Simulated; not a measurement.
# Angle-resolved view of monolayer T-TaS2, part 2 of 3

Aim: the bands that angle-resolved photoemission would see on monolayer T-TaS2, and the vacuum level. The plain 1×1 cell leaves out the charge-density wave that the real sheet forms.

DFT, PBEsol, plane-wave PAW, default files, scalar-relativistic (the session's first sound run).

So far, work function, upper face (eV): step 2 (relaxation) 4.89.

### 3. Layer-resolved bands, DOS and potential

The main run: bands along the zone's path, the projected DOS and the planar potential.

File input.yaml:

```yaml
crystal:
  lattice:
    - [3.3500000002, 0.0, 0.0]
    - [-1.6750000001, 2.9011851028, 0.0]
    - [0.0, 0.0, 17.93]
  atoms:
    - { symbol: S, position: [0.3333333333, 0.6666666667, 0.5842927454] }
    - { symbol: Ta, position: [0.0, 0.0, 0.5], spin: -0.6 }
    - { symbol: S, position: [0.6666666667, 0.3333333333, 0.4157072546] }
magnetization:
  spin_polarized: true
kpoints:
  mp_grid: { grid: [12, 12, 1] }
scf:
  occupations: { method: fermi_dirac, width: 0.02 }
  n_extra_bands: 8
hamiltonian:
  xc: pbesol
  pseudopotentials: { kind: paw }
output:
  forces: true
  write_potential: true
  volumetric_format: []
  efg: { contact_densities: true }
  dos:
    projected: true
    de: 0.05
    e_range: [-30, 12]
    method: { smearing: { sigma: 0.12, scheme: gaussian } }
  eigenstates:
    kpoints:
      - [0.33333333, 0.33333333, 0.0]
      - [0.31666667, 0.31666667, 0.0]
      - [0.3, 0.3, 0.0]
      - [0.28333333, 0.28333333, 0.0]
      - [0.26666667, 0.26666667, 0.0]
      - [0.25, 0.25, 0.0]
      # [... 40 more points ...]
      - [0.36666667, 0.26666667, 0.0]
      - [0.35, 0.3, 0.0]
    e_range: [-8.0, 6.0]
    unfold:
      supercell_matrix: [[1, 0, 0], [0, 1, 0], [0, 0, 1]]
      layers:
        axis: 3
        edges: [0.192618, 0.43678, 0.466537, 0.533463, 0.563219, 0.807382]
```

Command:

```
$ dft run input.yaml --threads 4 --pin off --max-ram 10240MiB --backend cpu --events-out ev --progress --plain --runs-dir out
```

Numbers of over 12 decimals in the logs are rounded to 6 here.

Output:

```text
[...]
Ta: output.efg is read without spin–orbit coupling, which moves field gradients at and beside such atoms by some per cent and up to a factor of two; PAW files take it under magnetization.noncollinear and magnetization.spin_orbit
[...]
Crystal: 3 atoms, lattice volume = 174.261 Å³
Basis set: ecut = 420 eV, 3455 PW (Γ), exchange–correlation on 48×48×240 points (8 copies of the dense FFT grid, shifted against one another)
Bands: 21, of which v1, the nominal top of the filled ones, is band 13 counted from 1 (12 counted from 0)
Symmetry: 12 space group operations
[...]
k-points: 19 of 144
[...]
Starting moments: Σ|m| = 0.6 μB on 1 of 3 sites
[...]
SCF iter   1: F=—  HF=-11580.183948 eV  |F-HF|=—  |Δ(HF+E_count)|=         —  Δρ=1.61e-2 (↑1.25e-2 ↓1.61e-2)  dr2=1.63e0  dr2_m=3.51e-2  M=-0.124 μB ∫|m|=0.139 μB  β_m=0.30  ethr=3.10e-3  ⟨swp⟩=9.3  Hψ=5615  notcnv=0
[...]
SCF iter  11: F=-11579.510538 eV  HF=-11579.510538 eV  |F-HF|=2.55e-11  |Δ(HF+E_count)|=  3.93e-10  Δρ=3.73e-8 (↑3.73e-8 ↓2.75e-8)  dr2=5.47e-12  dr2_m=1.22e-12  M=-0.000 μB ∫|m|=0.000 μB  ethr=1.00e-12  ⟨swp⟩=14.4  Hψ=5588  notcnv=0
SCF 1 converged in 11 iterations: F = -11579.510538 eV  dr2 = 5.47e-12
[...]
NSCF: frozen V_eff on 48 k-points
SCF converged after 11 iterations
Magnetization: -0.0000 μB (12.5000 up, 12.5000 down)
Absolute magnetization: 0.0000 μB (∫|ρ↑−ρ↓|, with the PAW one-centre terms)
[...]
Per-site moments (μB) at R_I (Å): [(-2.1449053062453836e-7, 1.012523), (-2.251286868799405e-7, 1.012523), (-2.144905306345456e-7, 1.012523)]
Free energy (F): -11579.510538 eV
[...]
Internal energy: -11579.507906 eV  (E = F + TS)
E sigma→0 (E₀):  -11579.509222 eV
Entropy (-TS):   -0.002631 eV (-0.877 meV/atom)
Fermi energy:    0.080235 eV
[...]
--- Forces (eV/Å), atoms counted from 1 ---
  atom   1  S     -0.00000000     0.00000000     0.17678373
  atom   2  Ta     0.00000000    -0.00000000     0.00000000
  atom   3  S     -0.00000000    -0.00000000    -0.17678373
  max |Σ_I F_I| component: 1.73e-18 eV/Å
--- PAW observables at the nuclei: V_zz in 10²¹ V/m², potentials from the cell's mean, atoms counted from 1 ---
  atom   1  S  V_zz =    -1.779445   η = 0.0000   by run symmetry: allowed
            electrostatic potential = -1625.398162 V   contact ρ = 19702.444602 e/Å³   contact ρ_s (e/Å³): all electrons -0.000001, valence -0.000001
  atom   2  Ta V_zz =   -17.340246   η = 0.0000   by run symmetry: allowed
[...]
atom   3  S  V_zz =    -1.779445   η = 0.0000   by run symmetry: allowed
[...]
--- Band table (eV; the first three rows and the last of 38) ---
  k-point 0 ↑: bands = [... 9 lower, -2.5782, -0.6840, -0.6840, 0.1190, 0.1190, 0.4902, 4.1720, 4.1720, ... 4 higher]
  k-point 1 ↑: bands = [... 9 lower, -2.3008, -1.5187, -1.1207, 0.1874, 0.5866, 0.7962, 3.7937, 4.1308, ... 4 higher]
  k-point 2 ↑: bands = [... 9 lower, -2.8631, -1.9771, -1.6664, -0.0732, 1.2161, 1.2900, 3.4073, 4.1128, ... 4 higher]
  k-point 18 ↓: bands = [... 9 lower, -3.5724, -3.5724, -3.4161, 1.3826, 1.7329, 1.7329, 4.4874, 4.4874, ... 4 higher]
```

The job ended after 7.1 s (4 threads of AMD EPYC 7R13 (Zen 3), shared host; peak memory 0.66 GiB; 24 s of CPU time).

Numbers from this step:

| Item | Value |
| --- | --- |
| free energy | -11579.5105 eV |
| energy at zero smearing | -11579.5092 eV |
| smearing term TS | 0.002631 eV |
| Fermi energy | 0.08023 eV |
| zero of energy | Fermi level |
| share of occupied states in no projected shell | 0.0116 of the occupied states in the window |
| DOS at the Fermi level | 1.658 states/eV/cell |
| work function, upper face | 5.050 eV |
| work function, lower face | 5.050 eV |

A(k,E), total, spin up over k along the path and E. Zero: Fermi level.

Ten even steps from '_' (0.0 eV⁻¹) to '@' (5.2 eV⁻¹), each cell a mean:
```
==..________::______::++@@**::::::----++--..____::::..__::==
__..::::____..==****==::..::--::....::______________::--..__
______..::::::________________..::..________::--::..________
____------::::__________________________::====::------______
::::________..--____________________--**==..______..::++++..
##==::__________::..____________==**--__________________..##
__::==++==------::----______--++::______________________::..
________::::------==**##**##==..____________________..::____
______________________..--....::::::______________::::______
______________________--++==______..----::..____::..________
____________________==--__::==::__________..::::____________
____________::----==::______::--**++--::::----::..__________
______..--::____--==::::--::----____::==::______::__________
__..--::____::==::______________..______..::::::::==----::__
@@**--..--**==::....__________..====--::..__________::==##@@
__..--##==____--::::--++**++==::__......==++++++++++++==..__
__..--__..----__::::..______..::::__----..__::--::..__::..__
**++----==++**++..______________..::--------::....::::--==**
::--::----______::::__________::--::::--..______________----
____________________::::--::::..________..::________::::____
____________________________________________::::--::________
____________________________________________________________
```
Columns: k along the path (Å⁻¹) from 0 to 2.96; rows upwards: E (eV) from -7.7 to 4.47.

A(k,E), total, spin dn over k along the path and E. Zero: Fermi level.

Values in eV⁻¹, 12 rows by 16 columns, each cell a mean:
```
1.0 0.6 0.1 0.9 1.5 1.8 2.7 2.1 1.0 1.3 1.6 0.4 0.3 0.9 1.0 1.1
0.1 1.1 1.7 1.0 0.5 0.3 0.1 0.1 0.7 0.5 0.1 0.8 1.4 0.9 0.3 0.1
1.8 0.3 0.1 0.8 0.7 0.1 0.0 0.0 0.1 1.5 1.9 1.1 0.5 0.9 1.6 1.9
1.2 1.9 1.6 1.1 1.2 1.6 0.6 1.3 1.8 0.5 0.1 0.0 0.0 0.0 0.3 1.1
0.0 0.0 0.3 0.8 0.9 1.2 2.4 1.6 0.9 0.7 0.1 0.0 0.0 0.6 0.6 0.0
0.0 0.0 0.0 0.1 0.1 1.1 1.7 1.6 0.5 0.4 1.0 1.0 0.8 0.4 0.0 0.0
0.0 0.1 0.7 1.0 1.8 1.8 0.6 1.1 1.9 1.8 1.6 1.1 1.0 0.4 0.1 0.0
1.9 1.1 0.8 1.8 1.1 0.1 0.5 0.2 0.6 0.4 0.3 0.9 0.9 1.4 1.4 1.8
1.2 2.3 2.2 1.0 1.0 1.7 1.9 1.8 1.3 1.7 1.8 1.9 2.0 1.9 2.5 1.4
2.3 1.4 1.9 2.0 1.5 0.2 0.1 0.1 0.7 1.7 1.4 1.0 0.9 1.0 1.0 2.2
0.6 0.8 0.3 0.1 0.5 1.0 1.0 0.9 0.9 0.2 0.6 0.7 0.1 0.4 0.9 0.6
0.0 0.0 0.0 0.0 0.0 0.0 0.0 0.0 0.0 0.0 0.0 0.2 0.7 0.6 0.1 0.0
```
Columns: k along the path (Å⁻¹) from 0 to 2.96; rows upwards: E (eV) from -7.7 to 4.47.

A(k,E), top over k along the path and E. Zero: Fermi level.

Values in eV⁻¹, 12 rows by 16 columns, each cell a mean:
```
0.39 0.25 0.06 0.39 0.72 0.99 1.62 1.20 0.54 0.65 0.74 0.19 0.15 0.43 0.44 0.43
0.02 0.21 0.45 0.40 0.23 0.15 0.04 0.07 0.37 0.22 0.03 0.15 0.11 0.09 0.06 0.02
0.49 0.05 0.02 0.21 0.22 0.03 0.02 0.02 0.04 0.50 0.47 0.13 0.02 0.08 0.27 0.53
0.29 0.61 0.59 0.47 0.49 0.64 0.25 0.49 0.66 0.16 0.02 0.01 0.01 0.01 0.11 0.23
0.01 0.02 0.08 0.24 0.28 0.37 0.63 0.45 0.31 0.25 0.03 0.02 0.02 0.24 0.25 0.01
0.01 0.01 0.02 0.03 0.05 0.61 1.20 1.00 0.26 0.17 0.36 0.38 0.35 0.16 0.01 0.01
0.02 0.05 0.50 0.68 1.05 1.08 0.33 0.66 1.12 1.13 1.00 0.73 0.69 0.26 0.03 0.02
1.18 0.76 0.49 0.98 0.64 0.07 0.29 0.11 0.35 0.20 0.21 0.58 0.51 0.84 0.90 1.14
0.71 1.34 1.20 0.52 0.47 0.63 0.64 0.63 0.49 0.85 0.89 0.97 1.03 1.02 1.42 0.80
1.25 0.74 0.95 0.96 0.67 0.08 0.02 0.03 0.28 0.78 0.76 0.62 0.58 0.62 0.57 1.23
0.34 0.49 0.15 0.03 0.22 0.49 0.46 0.46 0.45 0.09 0.31 0.38 0.07 0.20 0.50 0.35
0.01 0.01 0.01 0.01 0.01 0.01 0.02 0.01 0.01 0.01 0.01 0.10 0.38 0.30 0.03 0.01
```
Columns: k along the path (Å⁻¹) from 0 to 2.96; rows upwards: E (eV) from -7.7 to 4.47.

A(k,E), middle over k along the path and E. Zero: Fermi level.

Ten even steps from '0' (0.0 eV⁻¹) to '9' (4.4 eV⁻¹), each cell a mean:
```
310000100013531112242000110013
012100134432012111200000002210
000122200000000121000035410000
015553300000000000002675665100
230000130000000000386300024872
952000002100000036400000000029
024643322320002520000000000031
000023333356674100000000001200
000000000001411222000000012000
000000000000000001322100100000
000000000010001100000111000000
000000000100000121100000000000
000000001100000100010000000000
001000111000000000000111111100
432012110000000122110000000134
001320011235553200002333333200
001002101210001210120001100100
222223441000000002211100000112
010110002200000232120000000010
000000000022322000001100000100
000000000000000000000011110000
000000000000000000000000000000
```
Columns: k along the path (Å⁻¹) from 0 to 2.96; rows upwards: E (eV) from -7.7 to 4.47.

Peaks of A(k,E) at the labelled points: for each region the eleven nearest the zero at most, each over 6 % of that point's highest, and the highest may be left out; weight and spread sum the levels within three half widths or 0.3 eV, so near peaks share levels. Peaks of the spectral function, the first 40 of 69 rows:

```csv
point,weight on,E (eV),A (1/eV),weight near the peak,rms spread of levels (eV)
K,total,-5.56,14.98,6,0.076
K,total,-5.4,26.62,6,0.076
K,total,-3.66,26.05,6,0.074
K,total,-3.5,15.16,6,0.074
K,total,1.3,13.22,2,0
K,total,1.66,25.19,4,0
K,total,4.4,24.97,4,0
K,top,-5.56,4.636,1.687,0.078
K,top,-5.4,7.065,1.687,0.078
K,top,-3.66,7.173,1.864,0.077
K,top,-3.5,5.627,1.864,0.077
K,top,1.3,0.842,0.12,0
K,top,1.66,3.99,0.637,0
K,top,4.4,4.57,0.732,0
K,middle,-5.56,1.564,0.942,0.063
K,middle,-5.4,4.97,0.942,0.063
K,middle,-3.66,7.236,1.243,0.041
K,middle,1.3,7.851,1.195,0
K,middle,1.66,12.93,2.051,0
K,middle,4.4,10.34,1.656,0
Γ,total,-6.34,12.7,2,0
Γ,total,-4,25.17,4,0
Γ,total,-2.66,12.79,2,0
Γ,total,-0.76,25.43,4,0
Γ,total,0.04,25.79,4,0
Γ,total,0.4,12.79,2,0
Γ,total,4.1,25.2,4,0
Γ,total,4.44,13.24,2,0
Γ,top,-6.34,3.072,0.484,0
Γ,top,-4,4.226,0.671,0
Γ,top,-2.66,3.832,0.6,0
Γ,top,-0.76,9.47,1.495,0
Γ,top,0.04,1.969,0.295,0
Γ,top,0.4,2.82,0.451,0
Γ,top,4.1,7.215,1.143,0
Γ,top,4.44,4.44,0.677,0
Γ,middle,-6.34,4.909,0.774,0
Γ,middle,-4,9.863,1.569,0
Γ,middle,-2.66,1.615,0.25,0
Γ,middle,-0.76,1.044,0.155,0
```

The DOS has structure finer than the step of the table below, so its rows give means over 1 eV, whole bins alone (the curve runs from -16.6 to 5.08 eV). Peaks (eV: height): total -13.2: 5.28, -5.1: 4.37, -4.3: 3.82, -3.9: 6.79; S 3p -5.1: 3.12, -4.3: 2.40, -3.9: 4.26, -2.8: 2.82; Ta 5d -3.9: 2.22, 1.7: 1.95, 2.3: 2.61, 2.8: 2.31; S 3s -13.2: 4.26; Ta 6p* 3.8: 0.402, 5.0: 1.39.

* holds the states left over by the projection beside any projected weight of its own. DOS against E, zero at the Fermi level; means over each step; values in states/eV/cell:

```csv
E (eV),total,S 3p,Ta 5d,S 3s,Ta 6p*,Ta 6s
-16,0,0,0,0,0,0
-15,0.175,0.00448,1.9e-4,0.101,4.9e-4,0.0685
-14,0.715,0.0254,0.0289,0.480,0.00584,0.175
-13,3.09,0.0487,0.406,2.52,0.0284,0.0802
-12,0.0233,3.7e-4,6.4e-4,0.0217,3.3e-4,1.0e-4
-11,0,0,0,0,0,0
-10,0,0,0,0,0,0
-9,0,0,0,0,0,0
-8,0,0,0,0,0,0
-7,0.327,0.185,0.0888,0.00613,0.00419,0.0426
-6,1.47,0.850,0.388,0.0856,0.0214,0.129
-5,2.60,1.77,0.647,0.0628,0.0602,0.0599
-4,3.67,2.33,1.13,0.124,0.0638,0.0290
-3,2.19,1.75,0.306,0.0622,0.0547,0.0176
-2,1.61,1.37,0.184,0.0186,0.0331,0.00352
-1,0.634,0.255,0.344,0.0125,0.0164,0.00648
0,1.29,0.352,0.874,0.0123,0.0412,0.00777
1,1.43,0.485,0.889,0.00201,0.0497,0.00925
2,1.84,0.352,1.39,0.00472,0.0540,0.0337
3,1.45,0.240,1.03,0.0270,0.0858,0.0634
4,2.22,0.763,1.06,0.0868,0.300,0.0121
```

This run's widths, added to any smearing of the DOS itself: Gaussian 0.45 eV, Lorentzian 0.05 eV plus 0.03 an eV of depth. The intensity by binding energy, zero at the Fermi level; values in % of the maximum within 13 eV:

```csv
binding energy (eV),21.2 eV,40.8 eV,150 eV,1486.7 eV,9251.7 eV
-1,0.518,0.546,0.515,0.562,0.404
0,22.5,25.2,7.42,21.5,16.7
1,21.7,23.5,11.8,21.0,15.6
2,29.2,23.2,57.2,27.9,12.7
3,35.4,30.0,63.1,35.5,18.9
4,98.7,98.7,98.8,97.5,64.6
5,56.9,54.3,70.7,56.9,36.9
6,32.1,32.1,36.0,34.5,26.4
7,7.77,7.83,8.35,8.28,6.61
8,0.939,1.09,1.35,1.38,1.13
9,0.452,0.699,0.970,1.11,0.993
10,0.278,0.720,1.12,1.42,1.36
11,0.191,1.18,2.00,2.73,2.71
12,-,4.42,8.16,11.4,11.5
13,-,42.6,71.0,103,103
14,-,10.9,22.1,30.8,34.2
15,-,2.40,5.65,7.71,9.28
16,-,0.696,1.33,1.84,2.00
```

Maxima picked by a test of local sharpness, so broad peaks and shoulders can be missing; peaks within 0.45 eV of a curve's cut are left out. Valence peaks, by row:

```csv
photon energy (eV),binding energy (eV),height (% of the maximum within 13 eV),main shell,its share (%)
21.2,5.2,61.53,Ta 5d,62.41
21.2,3.95,100,Ta 5d,70.03
21.2,2.65,45.14,S 3p,57.14
21.2,0.45,40.26,Ta 5d,89.2
40.8,13.15,45.27,Ta 5d,51.4
40.8,5.2,58.92,Ta 5d,75.96
40.8,3.95,100,Ta 5d,81.57
40.8,2.65,37.9,Ta 5d,58.99
40.8,0.45,44.52,Ta 5d,93.97
150,13.1,73.65,S 3s,95.27
150,5.15,75.92,S 3p,91.77
150,3.95,100,S 3p,89.98
150,2.65,81.85,S 3p,95.15
150,0.55,16.96,S 3p,79.44
1487,13.15,107.6,S 3s,81.28
1487,5.2,61.74,Ta 5d,58.11
1487,3.95,98.66,Ta 5d,66.29
1487,2.65,45.03,S 3p,52.85
1487,0.45,38.45,Ta 5d,87.23
9252,13.15,107.9,S 3s,82.55
9252,5.25,40.47,Ta 5d,71.97
9252,3.95,65.34,Ta 5d,81.11
9252,2.65,23.43,Ta 5d,62
9252,0.45,29.41,Ta 5d,92.41
```

From the Fermi level. Table of planar mean, electrostatic potential by z:

```csv
z (Å),"planar mean, electrostatic potential (eV)"
0,5.05
1,5.05
2,5.05
3,5.05
4,5.05
5,5.03
6,4.60
7,-4.00
8,-7.53
9,-16.6
10,-7.62
11,-2.93
12,4.69
13,5.03
14,5.05
15,5.05
16,5.05
17,5.05
```

Shapes are the site's partial DOS without matrix elements, which overweights lines from ligand s bands. The intensity by emission energy less the core level's binding energy, zero at the Fermi level; read off at these points; values in % of the unpolarised maximum:

```csv
emission energy less the core level's binding energy (eV),S K-beta,"S K-beta, E along x","S K-beta, E along y","S K-beta, E along z","S L2,3",Ta L-beta5
-16.50,0.411,0.392,0.392,0.448,1.18,11.2
-16.00,0.480,0.449,0.449,0.541,1.76,12.9
-15.50,0.598,0.539,0.539,0.716,3.11,14.9
-15.00,0.831,0.708,0.708,1.08,7.64,17.2
-14.50,1.21,1.02,1.02,1.58,16.6,19.8
-14.00,1.66,1.44,1.44,2.08,30.4,22.2
-13.50,2.11,1.87,1.87,2.60,71.4,24.1
-13.00,2.18,1.88,1.88,2.78,96.8,25.3
-12.50,1.67,1.43,1.43,2.15,45.9,25.6
-12.00,1.27,1.17,1.17,1.47,11.7,25.4
-11.50,1.19,1.15,1.15,1.26,4.58,25.1
-11.00,1.27,1.26,1.26,1.27,2.53,25.2
-10.50,1.43,1.45,1.45,1.40,1.62,25.9
-10.00,1.69,1.73,1.73,1.61,1.14,27.4
-9.50,2.05,2.12,2.12,1.92,0.857,29.8
-9.00,2.59,2.71,2.71,2.37,0.675,33.2
-8.50,3.44,3.64,3.64,3.04,0.557,37.9
-8.00,4.94,5.34,5.34,4.14,0.487,44.0
-7.50,8.19,9.20,9.20,6.18,0.480,51.4
-7.00,16.3,19.0,19.0,10.8,0.750,60.1
-6.50,29.9,33.7,33.7,22.3,1.95,69.7
-6.00,46.3,48.5,48.5,41.7,4.00,79.3
-5.50,67.7,70.9,70.9,61.2,4.75,88.1
-5.00,80.7,84.0,84.0,74.2,3.74,95.0
-4.50,85.4,80.5,80.5,95.2,3.90,99.1
-4.12,97.9,93.6,93.6,107,5.90,100.0
-4.00,99.7,97.0,97.0,105,6.04,99.8
-3.92,99.8,98.2,98.2,103,6.01,99.6
-3.50,87.4,88.4,88.4,85.4,4.36,97.3
-3.00,84.3,77.8,77.8,97.4,2.94,92.3
-2.62,88.8,79.8,79.8,107,3.22,87.7
-2.50,87.1,78.3,78.3,105,2.90,86.2
-2.00,66.6,61.5,61.5,77.0,0.954,80.0
-1.50,35.6,35.3,35.3,36.1,0.518,74.1
-1.00,21.8,21.0,21.0,23.3,0.765,68.3
-0.50,18.0,16.0,16.0,21.4,0.873,62.1
0.00,11.0,9.31,9.31,13.1,0.451,55.3
0.50,5.41,4.75,4.75,6.12,0.108,48.0
1.00,3.32,3.05,3.05,3.68,0.0793,40.9
```

Sums over each group's atoms; left-over states aren't shared out by site. Site centres, by row:

```csv
group,element,shell,occupied states,centre of occupied part (eV),centre up to the window's top (eV)
layer 1,S,3s,1.75,-12.26,-11.48
layer 1,S,3p,4.365,-3.877,-2.51
layer 2,Ta,6s,0.616,-9.83,-5.818
layer 2,Ta,5d,3.866,-4.672,-0.6192
layer 3,S,3s,1.75,-12.26,-11.48
layer 3,S,3p,4.365,-3.877,-2.51
```

[end of part 2 of 3]

[Logs are printed without paths, hosts, clocks, repeated set-up lines and the standing remarks that a program may print on its own settings, such as how far it seeks lower states.]

[Hosts, paths, dates, database ids (printed as entryN), source tags and the programs' standing remarks are cut or masked in the printed files.]

[Maps of the electrostatic potential energy from the program leave out the sawtooth potential of an applied field or a dipole correction, so their vacuum need not be flat; work functions include it.]
